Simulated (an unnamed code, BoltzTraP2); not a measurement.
**BN: deformation potentials from strained cells**

What does a small strain do to the gap and valleys of BN?

Method: DFT PBEsol, scalar-relativistic, plane waves, PAW, in the unnamed code.

The database entry behind the starting cell differs from later determinations by our own check (about 0.3 % short, minor phase), so it need not match the best structure at ambient conditions.

## 1. The structure

Symmetry: P6_3/mmc, No. 194, hexagonal system. The conventional cell has a = 2.498 Å, b = 2.498 Å, c = 6.636 Å, α = 90.00°, β = 90.00°, γ = 120.00°. Nearest to B lie 3 N at 1.44 Å. N has 3 B at 1.44 Å nearest. Farther neighbours and most contacts between anions are not listed.

As a file:

```
B N
1.0
     2.49824    0.00000    0.00000
    -1.24912    2.16354    0.00000
     0.00000    0.00000    6.63570
B N
2 2
Cartesian
  0.0000 1.4424 1.6589
  1.2491 0.7212 4.9768
  0.0000 1.4424 4.9768
  1.2491 0.7212 1.6589
```

## 2. Run at the given cell

The cell keeps its given size, so that the results do not carry the functional's error in volume. Symmetry or small forces leave the ions in place.

input.yaml reads:

```yaml
crystal:
  lattice:
    - [2.49824, 0.0, 0.0]
    - [-1.24912, 2.163539, 0.0]
    - [0.0, 0.0, 6.6357]
  atoms:
    - { symbol: B, position: [0.333333, 0.666667, 0.25] }
    - { symbol: B, position: [0.666667, 0.333333, 0.75] }
    - { symbol: "N", position: [0.333333, 0.666667, 0.75] }
    - { symbol: "N", position: [0.666667, 0.333333, 0.25] }
kpoints:
  mp_grid: { grid: [12, 12, 4] }
hamiltonian:
  xc: pbesol
scf:
  occupations: { method: gaussian, width: 0.02 }
output:
  forces: true
  stress: true
  eigenvalues: true
  populations: true
  write_density: true
  write_potential: true
  elf: true
  volumetric_format: npy
```

Started as:

```
> dft run input.yaml --threads 4 --pin off --max-ram 9216MiB --backend cpu --events-out ev --progress --plain --runs-dir out
```

Numbers of over 12 decimals in the logs are rounded to 6 here.

Log:

```text
[...]
k-point 2: bands = [... 4 lower, 3.4268, 3.4268, 3.4268, 3.4268, 12.1806, 12.1806, 16.3516, 16.3516]
  k-point 56: bands = [... 4 lower, -2.4269, -2.4269, 4.7051, 4.7051, 9.3082, 9.3082, 16.4828, 16.4828]
--- Löwdin populations: 4 sites ---
  site symbol       q [e]
     0      B      2.6197
     1      B      2.6197
     2      N      5.3244
     3      N      5.3244
  spilling = 0.006985 (of n_electrons = 16.000000)
[key lines of the parts left out:]
SCF converged after 6 iterations
Free energy (F): -1067.551869 eV
Fermi energy:    6.800225 eV
P = ⅓ Tr σ = 2.1494 GPa (21.494 kbar)
```

The job ended after 0.84 s (4 threads of Intel Xeon Platinum 8259CL at 2.50GHz (Skylake/Cascade Lake), shared host; peak memory 0.38 GiB; 2.5 s of CPU time).

This step gave:

```
free energy                         : -1067.5519 eV
pressure                            : 2.149 GPa
energy per atom                     : -266.8880 eV
volume per atom                     : 8.967 Å³
VBM k                               : 0.3333, 0.3333, -0.5
CBM k                               : 0, -0.5, 0
gap on the ground-state mesh        : 4.190 eV
direct gap on the ground-state mesh : 4.603 eV
```

At this level the gap is 4.19 eV on the k-mesh of the self-consistent run, which can miss the band edges.

## 3. Effective masses

The curvature is taken from levels at small steps around each extremum, in 13 directions and at two step lengths.

input.yaml reads:

```yaml
crystal:
  lattice:
    - [2.4982398241, 0.0, 0.0]
    - [-1.249119912, 2.1635391524, 0.0]
    - [0.0, 0.0, 6.6357]
  atoms:
    - { symbol: B, position: [0.3333333333, 0.6666666667, 0.25] }
    - { symbol: B, position: [0.6666666667, 0.3333333333, 0.75] }
    - { symbol: "N", position: [0.3333333333, 0.6666666667, 0.75] }
    - { symbol: "N", position: [0.6666666667, 0.3333333333, 0.25] }
kpoints:
  mp_grid: { grid: [12, 12, 4] }
hamiltonian:
  xc: pbesol
scf:
  occupations: { method: gaussian, width: 0.01 }
  n_extra_bands: 10
output:
  eigenvalues: true
  eigenstates:
    kpoints:
      - [0.0, -0.5, 0.0]
      - [0.003180858, -0.501590429, 0.0]
      - [0.0, -0.497245296, 0.0]
      - [0.0, -0.5, 0.008448836]
      - [0.002249206, -0.499176733, 0.0]
      - [0.002249206, -0.503072473, 0.0]
      - [0.002249206, -0.501124603, 0.005974229]
      - [0.002249206, -0.501124603, -0.005974229]
      [... 257 more points cut here ...]
checkpoint:
  read: start.run
  write: ck
  compress: false
  write_wavefunctions: false
  write_every: 100000
```

Log:

```text
Warning: checkpoint.read: basis.xc_grid differs: saved 2, current 1 (points along each axis for each point of the dense box; where the key is left out runs that use forces, runs that use the stress, dielectric runs by a finite field, finite-displacement phonons, runs of phonons.displacement_patterns under a GGA or a meta-GGA, phonons by method: dfpt, dielectric runs by the response, runs on support functions, runs on [...]
[...]
--- Band table (eV; the first three rows and the last of 57) ---
  k-point 0: bands = [... 4 lower, 3.4084, 3.4084, 3.4462, 3.4462, 9.7676, 14.9144, 16.2895, 16.2895, ... 6 higher]
  k-point 1: bands = [... 4 lower, 3.4141, 3.4141, 3.4403, 3.4403, 10.4828, 14.0105, 16.3078, 16.3078, ... 6 higher]
  k-point 2: bands = [... 4 lower, 3.4268, 3.4268, 3.4268, 3.4268, 12.1806, 12.1806, 16.3516, 16.3516, ... 6 higher]
  k-point 56: bands = [... 4 lower, -2.4269, -2.4269, 4.7051, 4.7051, 9.3082, 9.3082, 16.4828, 16.4828, ... 6 higher]
[key lines of the parts left out:]
SCF converged after 2 iterations
Free energy (F): -1067.551881 eV
Fermi energy:    6.800219 eV
```

Wall time 2.4 s (4 threads); peak memory 0.39 GiB.

This step gave:

| Item | Value |
| --- | --- |
| gap | 4.141 eV |
| least direct gap at the extrema | 4.603 eV |

Principal masses from central differences at 0.008 and 0.03 1/Å; none where several bands meet, where no mass tensor could be fitted or where the gap at the point is too small for a parabola. Band extrema:

| band | point | k1 | k2 | k3 | valleys in the zone | degeneracy | E - E_VBM (eV) | direct gap there (eV) | m1 (m_e) | m2 (m_e) | m3 (m_e) | DOS mass of one valley (m_e) | conductivity mass (m_e) | non-parabolicity (1/eV) |
| --- | --- | --- | --- | --- | --- | --- | --- | --- | --- | --- | --- | --- | --- | --- |
| conduction | M | 0 | -0.5 | 0 | 3 | 1 | 4.141 | 4.626 | 0.257 | 2.22 | 2.93 | 1.19 | 0.64 | - |
| conduction | H | 0.3333 | 0.3333 | -0.5 | 2 | 2 | 4.554 | 4.603 | - | - | - | - | - | - |
| conduction | Γ | 0 | 0 | 0 | 1 | 1 | 5.013 | 6.321 | 0.279 | 0.858 | 0.858 | 0.59 | 0.507 | - |
| valence | Γ-K 0.91 | 0.3045 | 0.3045 | 0 | 6 | 1 | 0 | 4.715 | 0.534 | 2.77 | 5.75 | 2.04 | 1.25 | - |
| valence | H | 0.3333 | 0.3333 | -0.5 | 2 | 2 | -0.0492 | 4.603 | - | - | - | - | - | - |

The refined gap is 4.141 eV, 49 meV under the value on the ground-state mesh, which misses an extremum.

## 4. Strained cell: uniform, +0.5 %

Uniform scaling of the cell gives the volume potentials and the stiffness against it.

The cell differs from the one that the last finished run ended in (a 2.498 → 2.511 Å, b 2.498 → 2.511 Å, c 6.636 → 6.669 Å).

input.yaml reads:

```yaml
crystal:
  lattice:
    - [2.5107310232, 0.0, 0.0]
    - [-1.2553655116, 2.1743568481, 0.0]
    - [0.0, 0.0, 6.6688785]
  atoms:
    - { symbol: B, position: [0.3333333333, 0.6666666667, 0.25] }
    - { symbol: B, position: [0.6666666667, 0.3333333333, 0.75] }
    - { symbol: "N", position: [0.3333333333, 0.6666666667, 0.75] }
    - { symbol: "N", position: [0.6666666667, 0.3333333333, 0.25] }
kpoints:
  mp_grid: { grid: [9, 9, 4] }
hamiltonian:
  xc: pbesol
scf:
  occupations: { method: gaussian, width: 0.01 }
  n_extra_bands: 8
output:
  forces: true
  stress: true
  eigenvalues: true
  eigenstates:
    kpoints:
      - [0.5, 0.5, 0.0]
      - [0.0, 0.5, 0.0]
      - [0.5, 0.0, 0.0]
      - [0.333333333, 0.333333333, 0.5]
      - [0.390990447, 0.304504776, 0.0]
      - [-0.304504776, -0.304504776, 0.0]
      - [-0.304504776, -0.390990447, 0.0]
  write_potential: true
  volumetric_format: npy
```

Log:

```text
[...]
Crystal: 4 atoms, lattice volume = 36.407 Å³
Basis set: ecut = 420 eV, 713 PW (Γ), exchange–correlation on 36×36×90 points (8 copies of the dense FFT grid, shifted against one another)
Bands: 16, of which v1, the nominal top of the filled ones, is band 8 counted from 1 (7 counted from 0)
Symmetry: 24 space group operations
[...]
k-points: 36 of 324
[...]
k-point 0: bands = [... 4 lower, 3.2509, 3.2509, 3.2863, 3.2863, 9.5983, 14.6661, 16.0259, 16.0259, ... 4 higher]
  k-point 1: bands = [... 4 lower, 3.2564, 3.2564, 3.2810, 3.2810, 10.3001, 13.7657, 16.0436, 16.0436, ... 4 higher]
  k-point 2: bands = [... 4 lower, 3.2689, 3.2689, 3.2689, 3.2689, 11.9666, 11.9666, 16.0866, 16.0866, ... 4 higher]
  k-point 35: bands = [... 4 lower, -2.5501, -2.5501, 4.5651, 4.5651, 9.1325, 9.1325, 16.2975, 16.2975, ... 4 higher]
[key lines of the parts left out:]
SCF converged after 6 iterations
Free energy (F): -1067.552965 eV
Fermi energy:    6.713473 eV
P = ⅓ Tr σ = -1.4885 GPa (-14.885 kbar)
```

It took 0.95 s on 4 threads; peak memory 0.36 GiB.

From the run's Fermi level; bands 1 to 8 are filled. Levels at the listed points:

| k1 | k2 | k3 | band 6 (eV) | band 7 (eV) | band 8 (eV) | band 9 (eV) | band 10 (eV) | band 11 (eV) |
| --- | --- | --- | --- | --- | --- | --- | --- | --- |
| 0.5 | 0.5 | 0 | -6.209 | -3.593 | -2.579 | 2.026 | 3.416 | 7.229 |
| 0 | 0.5 | 0 | -6.209 | -3.593 | -2.579 | 2.026 | 3.416 | 7.229 |
| 0.5 | 0 | 0 | -6.209 | -3.593 | -2.579 | 2.026 | 3.416 | 7.229 |
| 0.3333 | 0.3333 | 0.5 | -9.264 | -2.148 | -2.148 | 2.419 | 2.419 | 9.584 |
| 0.391 | 0.3045 | 0 | -8.991 | -2.61 | -2.101 | 2.577 | 2.89 | 8.588 |
| -0.3045 | -0.3045 | 0 | -8.991 | -2.61 | -2.101 | 2.577 | 2.89 | 8.588 |
| -0.3045 | -0.391 | 0 | -8.991 | -2.61 | -2.101 | 2.577 | 2.89 | 8.588 |

The pressure is -1.49 GPa.

The run ends at a pressure of -1.49 GPa.

## 5. Strained cell: uniform, -0.5 %

The opposite sign, so that central differences cancel the even orders.

The cell differs from the one that the last finished run ended in (a 2.511 → 2.486 Å, b 2.511 → 2.486 Å, c 6.669 → 6.603 Å).

input.yaml, as its differences from that of step 4:

```diff
@@ -2,5 +2,5 @@
   lattice:
-    - [2.5107310232, 0.0, 0.0]
-    - [-1.2553655116, 2.1743568481, 0.0]
-    - [0.0, 0.0, 6.6688785]
+    - [2.4857486249, 0.0, 0.0]
+    - [-1.2428743125, 2.1527214566, 0.0]
+    - [0.0, 0.0, 6.6025215]
   atoms:
```

Log:

```text
[...]
Crystal: 4 atoms, lattice volume = 35.331 Å³
Basis set: ecut = 420 eV, 665 PW (Γ), exchange–correlation on 36×36×90 points (8 copies of the dense FFT grid, shifted against one another)
Bands: 16, of which v1, the nominal top of the filled ones, is band 8 counted from 1 (7 counted from 0)
Symmetry: 24 space group operations
[...]
k-points: 36 of 324
[...]
k-point 0: bands = [... 4 lower, 3.5700, 3.5700, 3.6078, 3.6078, 9.9387, 15.1667, 16.5571, 16.5571, ... 4 higher]
  k-point 1: bands = [... 4 lower, 3.5755, 3.5755, 3.6023, 3.6023, 10.6673, 14.2577, 16.5758, 16.5758, ... 4 higher]
  k-point 2: bands = [... 4 lower, 3.5893, 3.5893, 3.5893, 3.5893, 12.3969, 12.3969, 16.6211, 16.6211, ... 4 higher]
  k-point 35: bands = [... 4 lower, -2.3008, -2.3008, 4.8483, 4.8483, 9.4868, 9.4868, 16.6709, 16.6709, ... 4 higher]
[key lines of the parts left out:]
SCF converged after 6 iterations
Free energy (F): -1067.538310 eV
Fermi energy:    7.016616 eV
P = ⅓ Tr σ = 6.0052 GPa (60.052 kbar)
```

Run time: 0.83 s. Hardware: 4 threads; peak memory 0.34 GiB.

From the run's Fermi level; bands 1 to 8 are filled. Levels at the listed points:

| k1 | k2 | k3 | band 6 (eV) | band 7 (eV) | band 8 (eV) | band 9 (eV) | band 10 (eV) | band 11 (eV) |
| --- | --- | --- | --- | --- | --- | --- | --- | --- |
| 0.5 | 0.5 | 0 | -6.272 | -3.667 | -2.609 | 2.037 | 3.501 | 7.486 |
| 0 | 0.5 | 0 | -6.272 | -3.667 | -2.609 | 2.037 | 3.501 | 7.486 |
| 0.5 | 0 | 0 | -6.272 | -3.667 | -2.609 | 2.037 | 3.501 | 7.486 |
| 0.3333 | 0.3333 | 0.5 | -9.317 | -2.168 | -2.168 | 2.47 | 2.47 | 9.654 |
| 0.391 | 0.3045 | 0 | -9.062 | -2.652 | -2.118 | 2.635 | 2.969 | 8.627 |
| -0.3045 | -0.3045 | 0 | -9.062 | -2.652 | -2.118 | 2.635 | 2.969 | 8.627 |
| -0.3045 | -0.391 | 0 | -9.062 | -2.652 | -2.118 | 2.635 | 2.969 | 8.627 |

The pressure is 6.01 GPa.

The run ends at a pressure of 6.01 GPa.

## 6. Strained cell: along x, +0.5 %

A stretch along x gives the potentials and stresses for that axis.

The cell differs from the one that the last finished run ended in (a 2.486 → 2.511 Å, b 2.486 → 2.501 Å, c 6.603 → 6.636 Å).

input.yaml, as its differences from that of step 5:

```diff
@@ -2,5 +2,5 @@
   lattice:
-    - [2.4857486249, 0.0, 0.0]
-    - [-1.2428743125, 2.1527214566, 0.0]
-    - [0.0, 0.0, 6.6025215]
+    - [2.5107310232, 0.0, 0.0]
+    - [-1.2553655116, 2.1635391524, 0.0]
+    - [0.0, 0.0, 6.6357]
   atoms:
@@ -32 +32,5 @@
   volumetric_format: npy
+relax:
+  adjacent_minimum: "off"
+  f_tol: 0.002
+  max_steps: 30
```

Log:

```text
[...]
--- Relaxed structure (4 steps of the walk, 4 accepted, 0 SCFs on fresh bases) ---
  F+E_penalty+E_count = -1067.55254202 eV   max|allowed force component| = 4.151e-4 eV/Å
  atoms:
    - { symbol: B, position: [0.334016, 0.668032, 0.250000] }
    - { symbol: B, position: [0.665984, 0.331968, 0.750000] }
    - { symbol: N, position: [0.332288, 0.664576, 0.750000] }
    - { symbol: N, position: [0.667712, 0.335424, 0.250000] }
[key lines of the parts left out:]
SCF converged after 2 iterations
Free energy (F): -1067.552542 eV
Fermi energy:    6.809847 eV
P = ⅓ Tr σ = 0.3331 GPa (3.331 kbar)
```

It took 3.6 s on 4 threads; peak memory 0.41 GiB.

Hardly anything moved in the relaxation; the energy changed by under 0.2 meV an atom.

From the run's Fermi level; bands 1 to 8 are filled. Levels at the listed points:

| k1 | k2 | k3 | band 6 (eV) | band 7 (eV) | band 8 (eV) | band 9 (eV) | band 10 (eV) | band 11 (eV) |
| --- | --- | --- | --- | --- | --- | --- | --- | --- |
| 0.5 | 0.5 | 0 | -6.19 | -3.626 | -2.59 | 2.022 | 3.442 | 7.336 |
| 0 | 0.5 | 0 | -6.277 | -3.59 | -2.55 | 2.045 | 3.476 | 7.227 |
| 0.5 | 0 | 0 | -6.19 | -3.626 | -2.59 | 2.022 | 3.442 | 7.336 |
| 0.3333 | 0.3333 | 0.5 | -9.272 | -2.149 | -2.149 | 2.436 | 2.436 | 9.604 |
| 0.391 | 0.3045 | 0 | -8.996 | -2.633 | -2.104 | 2.601 | 2.922 | 8.598 |
| -0.3045 | -0.3045 | 0 | -9.007 | -2.614 | -2.097 | 2.596 | 2.921 | 8.591 |
| -0.3045 | -0.391 | 0 | -9.007 | -2.614 | -2.097 | 2.596 | 2.921 | 8.591 |

## 7. Strained cell: along x, -0.5 %

The opposite sign, so that central differences cancel the even orders.

The cell differs from the one that the last finished run ended in (a 2.511 → 2.486 Å, b 2.501 → 2.495 Å, γ 120.1 → 119.9°).

input.yaml, as its differences from that of step 6:

```diff
@@ -2,4 +2,4 @@
   lattice:
-    - [2.5107310232, 0.0, 0.0]
-    - [-1.2553655116, 2.1635391524, 0.0]
+    - [2.4857486249, 0.0, 0.0]
+    - [-1.2428743125, 2.1635391524, 0.0]
     - [0.0, 0.0, 6.6357]
```

Log:

```text
[...]
Crystal: 4 atoms, lattice volume = 35.687 Å³
Basis set: ecut = 420 eV, 681 PW (Γ), exchange–correlation on 36×36×90 points (8 copies of the dense FFT grid, shifted against one another)
Bands: 16, of which v1, the nominal top of the filled ones, is band 8 counted from 1 (7 counted from 0)
Symmetry: 8 space group operations
[...]
k-points: 75 of 324
[...]
--- Relaxed structure (4 steps of the walk, 4 accepted, 0 SCFs on fresh bases) ---
  F+E_penalty+E_count = -1067.54624565 eV   max|allowed force component| = 5.854e-4 eV/Å
  atoms:
    - { symbol: B, position: [0.332656, 0.665312, 0.25] }
    - { symbol: B, position: [0.667344, 0.334688, 0.75] }
    - { symbol: N, position: [0.334390, 0.668780, 0.75] }
    - { symbol: N, position: [0.665610, 0.331220, 0.25] }
[key lines of the parts left out:]
SCF converged after 3 iterations
Free energy (F): -1067.546246 eV
Fermi energy:    6.908481 eV
P = ⅓ Tr σ = 4.0225 GPa (40.225 kbar)
```

Elapsed: 3.5 s, on 4 threads; peak memory 0.37 GiB; 11 s of CPU time.

No atom moved by 0.005 Å in the relaxation.

From the run's Fermi level; bands 1 to 8 are filled. Levels at the listed points:

| k1 | k2 | k3 | band 6 (eV) | band 7 (eV) | band 8 (eV) | band 9 (eV) | band 10 (eV) | band 11 (eV) |
| --- | --- | --- | --- | --- | --- | --- | --- | --- |
| 0.5 | 0.5 | 0 | -6.282 | -3.622 | -2.589 | 2.052 | 3.486 | 7.388 |
| 0 | 0.5 | 0 | -6.192 | -3.659 | -2.63 | 2.026 | 3.449 | 7.495 |
| 0.5 | 0 | 0 | -6.282 | -3.622 | -2.589 | 2.052 | 3.486 | 7.388 |
| 0.3333 | 0.3333 | 0.5 | -9.299 | -2.159 | -2.159 | 2.463 | 2.463 | 9.644 |
| 0.391 | 0.3045 | 0 | -9.047 | -2.618 | -2.105 | 2.621 | 2.947 | 8.626 |
| -0.3045 | -0.3045 | 0 | -9.036 | -2.637 | -2.113 | 2.626 | 2.947 | 8.633 |
| -0.3045 | -0.391 | 0 | -9.036 | -2.637 | -2.113 | 2.626 | 2.947 | 8.633 |

## 8. Strained cell: along z, +0.5 %

A stretch along z gives the potentials and stresses for that axis.

The cell differs from the one that the last finished run ended in (a 2.486 → 2.498 Å, c 6.636 → 6.669 Å; other edges change by under 0.2 %).

input.yaml, as its differences from that of step 7:

```diff
@@ -2,5 +2,5 @@
   lattice:
-    - [2.4857486249, 0.0, 0.0]
-    - [-1.2428743125, 2.1635391524, 0.0]
-    - [0.0, 0.0, 6.6357]
+    - [2.4982398241, 0.0, 0.0]
+    - [-1.249119912, 2.1635391524, 0.0]
+    - [0.0, 0.0, 6.6688785]
   atoms:
@@ -32,5 +32 @@
   volumetric_format: npy
-relax:
-  adjacent_minimum: "off"
-  f_tol: 0.002
-  max_steps: 30
```

Log:

```text
[...]
Crystal: 4 atoms, lattice volume = 36.046 Å³
Basis set: ecut = 420 eV, 689 PW (Γ), exchange–correlation on 36×36×90 points (8 copies of the dense FFT grid, shifted against one another)
Bands: 16, of which v1, the nominal top of the filled ones, is band 8 counted from 1 (7 counted from 0)
Symmetry: 24 space group operations
[...]
k-points: 36 of 324
[...]
k-point 0: bands = [... 4 lower, 3.3562, 3.3562, 3.3921, 3.3921, 9.6850, 14.8016, 16.2393, 16.2393, ... 4 higher]
  k-point 1: bands = [... 4 lower, 3.3616, 3.3616, 3.3863, 3.3863, 10.3897, 13.8932, 16.2569, 16.2569, ... 4 higher]
  k-point 2: bands = [... 4 lower, 3.3736, 3.3736, 3.3736, 3.3736, 12.0697, 12.0697, 16.2990, 16.2990, ... 4 higher]
  k-point 35: bands = [... 4 lower, -2.4793, -2.4793, 4.6531, 4.6531, 9.2578, 9.2578, 16.4343, 16.4343, ... 4 higher]
[key lines of the parts left out:]
SCF converged after 6 iterations
Free energy (F): -1067.552971 eV
Fermi energy:    6.814732 eV
P = ⅓ Tr σ = 2.1006 GPa (21.006 kbar)
```

Wall time 0.79 s (4 threads); peak memory 0.36 GiB.

From the run's Fermi level; bands 1 to 8 are filled. Levels at the listed points:

| k1 | k2 | k3 | band 6 (eV) | band 7 (eV) | band 8 (eV) | band 9 (eV) | band 10 (eV) | band 11 (eV) |
| --- | --- | --- | --- | --- | --- | --- | --- | --- |
| 0.5 | 0.5 | 0 | -6.246 | -3.617 | -2.609 | 2.036 | 3.433 | 7.35 |
| 0 | 0.5 | 0 | -6.246 | -3.617 | -2.609 | 2.036 | 3.433 | 7.35 |
| 0.5 | 0 | 0 | -6.246 | -3.617 | -2.609 | 2.036 | 3.433 | 7.35 |
| 0.3333 | 0.3333 | 0.5 | -9.294 | -2.162 | -2.162 | 2.443 | 2.443 | 9.62 |
| 0.391 | 0.3045 | 0 | -9.031 | -2.623 | -2.115 | 2.6 | 2.913 | 8.621 |
| -0.3045 | -0.3045 | 0 | -9.031 | -2.623 | -2.115 | 2.6 | 2.913 | 8.621 |
| -0.3045 | -0.391 | 0 | -9.031 | -2.623 | -2.115 | 2.6 | 2.913 | 8.621 |

The run ends at a pressure of 2.10 GPa.

[end of part 1 of 2]

[Launcher and loader lines and one remark on files are left out of these logs.]

[Logs are printed without paths, hosts, clocks, repeated set-up lines and the standing remarks that a program may print on its own settings, such as how far it seeks lower states.]

[Hosts, paths, dates, database ids (printed as entryN), source tags and the programs' standing remarks are cut or masked in the printed files.]
